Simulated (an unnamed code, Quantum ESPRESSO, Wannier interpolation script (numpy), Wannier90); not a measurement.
# ZnAg: spin Hall conductivity from Wannier functions, part 2 of 2

How well does ZnAg turn a charge current into a spin current?

unnamed code; PBE, plane waves, spinors with spin–orbit coupling; Wannier interpolation.

So far. Step 2 (The state with spin–orbit coupling): The run, held to time reversal, converged; its Fermi energy lies at 14.95 eV on this program's zero. Step 3 (Wannier functions): The run wrote the overlaps, projections and energies for the next step.

## Step 5: Another try

Level of this step: Wannier interpolation of PBE plane-wave DFT on spinors with spin-orbit coupling, PAW potentials; rigid bands, intrinsic parts (Wannier interpolation script (numpy)).

One choice of the model is changed to see whether the results hang on it: a long subspace iteration.

berry.in

```
seed = w
model = projections
fermi_energy = 14.94859
temperature = 300
threads = 4
electrons = 23
meshes = 18 18 9  42 42 21
reduce_mesh = true
outer_window = 5.24 53.24
frozen_window = 5.24 17.95
spread_steps = 150
start = atomic
broadening = 0.05
subspace_iterations = 120
bands_file = bands.tsv
path = 0 0 0  -0.33336924 0.33336924 0  -0.66663076 -0.33336924 -0  -0.5 -0.5 -0  0 0 0  -0.5 -0.5 0.5
check_window = 1.5
```

Command:

```bash
$ python berry.py berry.in
```

The program printed:

```text
Wannier interpolation of Berry-phase quantities

 bands 82, functions 36, k-points 108 (6 6 3), neighbours 10
 states in the outer window: 62 to 72; frozen: 24 to 26
 subspace: Omega_I = 22.1322 A^2 after 120 iterations; least singular value of the projections 7.99e-02; spread descent 150 steps; share on the trial orbitals 0.9875
 total spread 28.4766 A^2
   n      centre (A)                     spread (A^2)
   1    1.7939    0.1827    0.6094     0.9980
   2    1.8160    0.1622    0.5916     1.0173
   3    1.9528    0.5099    1.3997     1.0143
   4    1.9766    0.4749    1.4353     1.0134
   5    0.9346   -0.0019    1.0800     0.9922
   6    0.9332    0.0085    1.0875     0.9991
[...]
sums are averaged over 4 operations of the point group (2 with time reversal)
 Fermi level of the model for 23 electrons at 300 K: 14.7115 eV (-237 meV from the typed one)

 bands on the path within 1.5 eV of the Fermi level: miss against the run's own, r.m.s. 62.9 meV, largest 144 meV (358 levels)
 model ready after 53 s

 anomalous Hall conductivity at the Fermi level (S/cm)
   mesh            T = 0: yz          zx          xy    |  T: yz          zx          xy       seconds   points summed
   18   18    9          0.0         0.0         0.0  |         0.0         0.0         0.0       2.0      2916
   42   42   21          0.0         0.0         0.0  |         0.0         0.0         0.0       6.8     10800
 mesh 18 18 9: spin Hall z:xy x:yz y:zx      18.3      -3.6      -4.5; orbital    -487.9    -478.3     327.3; Nernst   0.000   0.000   0.000
 mesh 42 42 21: spin Hall z:xy x:yz y:zx     160.8      76.2      45.3; orbital    -556.5    -471.8     974.2; Nernst   0.000   0.000   0.000
 largest part removed by the averaging on the shifted mesh 18 18 9 (noise of model and mesh): ahc 70, shc 39, ohc 181

 at the Fermi level, T = 300 K: states below 22.999, density of states 0.655 /eV a cell
[...]
plasma energies xx yy zz (eV):    9.358    9.311    9.152
[...]
spin Hall conductivity ((hbar/e) S/cm); rows current, columns field
   x         0.0      -96.1        0.0
            -0.2        0.0       76.2
             0.0      -44.5        0.0
   y       -27.7        0.0      -47.8
             0.0       14.7        0.0
            45.3        0.0      -19.0
   z         0.0      160.8        0.0
          -188.0        0.0      -89.1
             0.0       93.1        0.0
 orbital (atom-centred) Hall conductivity ((hbar/e) S/cm); rows current, columns field
   x         0.0       59.3        0.0
           -33.8        0.0     -471.8
             0.0    -1054.7        0.0
   y       -33.7        0.0      464.6
             0.0        2.6        0.0
           974.2        0.0       66.1
   z         0.0     -556.5        0.0
           524.9        0.0       -1.1
             0.0      -92.1        0.0
 Berry curvature dipole D_ab:   0.0000   0.0499   0.0000  -0.5068   0.0000  -0.7422   0.0000  -0.2855   0.0000

[...]
done after 62 s
```

Run time: 63 s. Hardware: 4 threads of Arm Neoverse V2, shared host; peak memory 0.59 GiB.

Read from the output:

```yaml
gauge_invariant_spread: 22.13 Å²
miss_along_the_path_near_the_fermi_energy_r_m_s: 0.06293 eV
miss_along_the_path_near_the_fermi_energy_largest: 0.1441 eV
total_spread: 28.48 Å²
```

The miss along the path goes from 63 to 63 meV r.m.s. That is beyond the limits, so its sums don't count.

## Step 6: Another try

One choice of the model is changed to see whether the results hang on it: a higher frozen window.

Edit berry.in of step 5 so:

```diff
@@ -9,3 +9,3 @@
 outer_window = 5.24 53.24
-frozen_window = 5.24 17.95
+subspace_iterations = 15
 spread_steps = 150
@@ -13,3 +13,3 @@
 broadening = 0.05
-subspace_iterations = 120
+frozen_window = 5.24 20.95
 bands_file = bands.tsv
```

Command:

```bash
$ python berry.py berry.in
```

The program printed:

```text
Wannier interpolation of Berry-phase quantities

 bands 82, functions 36, k-points 108 (6 6 3), neighbours 10
 states in the outer window: 62 to 72; frozen: 24 to 32
 subspace: Omega_I = 23.9997 A^2 after 15 iterations; least singular value of the projections 8.06e-02; spread descent 150 steps; share on the trial orbitals 0.9922
 total spread 31.5098 A^2
   n      centre (A)                     spread (A^2)
   1    2.0838    0.4929    0.8944     1.1833
   2    2.0604   -0.5054    0.9078     1.2087
   3    1.7200    0.1130    1.6565     0.9943
   4    1.7152   -0.1251    1.6476     0.9993
   5    0.9444    0.0303    1.0591     1.1854
   6    0.9476   -0.0381    1.0625     1.1911
[...]
sums are averaged over 4 operations of the point group (2 with time reversal)
 Fermi level of the model for 23 electrons at 300 K: 14.8361 eV (-112 meV from the typed one)

 bands on the path within 1.5 eV of the Fermi level: miss against the run's own, r.m.s. 52.4 meV, largest 154 meV (345 levels)
 model ready after 31 s

 anomalous Hall conductivity at the Fermi level (S/cm)
   mesh            T = 0: yz          zx          xy    |  T: yz          zx          xy       seconds   points summed
   18   18    9          0.0         0.0         0.0  |         0.0         0.0         0.0       2.1      2916
   42   42   21          0.0         0.0         0.0  |         0.0         0.0         0.0       6.9     10800
 mesh 18 18 9: spin Hall z:xy x:yz y:zx      48.9      13.5      63.1; orbital    -334.6    -319.5     538.3; Nernst   0.000   0.000   0.000
 mesh 42 42 21: spin Hall z:xy x:yz y:zx      57.9     -20.6       4.1; orbital    -346.8    -309.3     538.7; Nernst   0.000   0.000   0.000
 largest part removed by the averaging on the shifted mesh 18 18 9 (noise of model and mesh): ahc 60, shc 48, ohc 30

 at the Fermi level, T = 300 K: states below 23.033, density of states 0.605 /eV a cell
[...]
plasma energies xx yy zz (eV):    8.615    8.454    9.010
[...]
spin Hall conductivity ((hbar/e) S/cm); rows current, columns field
   x         0.0       -7.2        0.0
             8.0        0.0      -20.6
             0.0      -13.4        0.0
   y        -0.8        0.0      -11.8
             0.0       59.8        0.0
             4.1        0.0        3.3
   z         0.0       57.9        0.0
           -49.6        0.0       -7.8
             0.0       12.7        0.0
 orbital (atom-centred) Hall conductivity ((hbar/e) S/cm); rows current, columns field
   x         0.0       10.4        0.0
           -10.2        0.0     -309.3
             0.0     -565.3        0.0
   y         2.5        0.0      325.8
             0.0        8.4        0.0
           538.7        0.0      -20.4
   z         0.0     -346.8        0.0
           365.9        0.0        9.8
             0.0      -48.1        0.0
 Berry curvature dipole D_ab:   0.0000  -0.3901   0.0000   0.0253   0.0000  -0.1607   0.0000   0.0584   0.0000

[...]
done after 40 s
```

It took 40 s on 4 threads; peak memory 0.59 GiB.

Read from the output:

```
gauge-invariant spread                             : 24.00 Å²
miss along the path near the Fermi energy, r.m.s.  : 0.05236 eV
miss along the path near the Fermi energy, largest : 0.1538 eV
total spread                                       : 31.51 Å²
```

The miss along the path goes from 63 to 52 meV r.m.s. That is beyond the limits, so its sums don't count.

## Step 7: What came out

```
Hall conductivities : none obtained
```

In words: No Hall value is taken from this chain: the model missed its limits, as told above.

[Logs and program files are shortened in this print: banners, set-up blocks, solver, clock and traceback lines can be left out without a mark of their own.]

[Logs are printed without paths, hosts, clocks, repeated set-up lines and the standing remarks that a program may print on its own settings, such as how far it seeks lower states.]

[Hosts, paths, dates, database ids (printed as entryN), source tags and the programs' standing remarks are cut or masked in the printed files.]

[Where a cell is said to come from a database of computed structures, the database is the Materials Project.]

[Lattice constants of own cells that a recipe calls measured were typed without a cited source.]

[This study's Quantum ESPRESSO runs used version 7.5.]
